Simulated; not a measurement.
Two G0W0 runs on CdBr2 (layers cut from the bulk crystal).

The cell holds 3 atoms: 2 Br and 1 Cd. Cell: a = 3.915 Å, b = 3.915 Å, c = 29.500 Å, α = 90.0°, β = 90.0°, γ = 120.0°. It derives from CdBr2. Vacuum lies along c.

```xyz
3
Lattice="3.9155 0.0000 0.0000 -1.9577 3.3909 0.0000 0.0000 0.0000 29.5000" Properties=species:S:1:pos:R:3
Br    0.0000    0.0000   13.1749
Cd    0.0000    2.2606   14.7500
Br    1.9577    1.1303   16.3251
```

The structure was relaxed with PBEsol-D3(BJ). The runs that relaxed it are not among those shown. PAW set soft_2, made with PBE.

The first (start PBEsol, 6×6×1 mesh, 466 empty bands, screening to 65 eV; 4 threads of Arm Neoverse V2, shared host) gave, on its mesh: starting gap 3.35 eV, G0W0 gap 5.58 eV, mean of 1 + 4πα/V (set by the cell height) 1.51, 2.4 min.

**Question.** The second changes empty bands from 466 to 192 and screening cutoff (eV) from 65.0 to 36. What does it give?

It gave: starting gap 3.35 eV, G0W0 gap 5.61 eV, mean of 1 + 4πα/V (set by the cell height) 1.52, 31 s. The G0W0 gap moves by +0.03 eV, +0.0001 eV from the start and +0.03 eV from the correction. Σc changes by +0.21 eV at the valence top and +0.23 eV at the conduction bottom, and Σx − Vxc between them by +0.00 eV.

Limits: not at the basis limit; coarse mesh for a sheet; no spin-orbit coupling.

[Paths, hosts, dates, memory and timing lines, banners, echoed tables and standing remarks are left out of the program output.]

[Logs are printed without paths, hosts, clocks, repeated set-up lines and the standing remarks that a program may print on its own settings, such as how far it seeks lower states.]

[Runs of the session that timed out or met a known fault of the program may be left out.]

[Cells called generated may have been cut or substituted from an entry of the Crystallography Open Database or the Materials Project.]

[Hosts, paths, dates, database ids (printed as entryN), source tags and the programs' standing remarks are cut or masked in the printed files.]
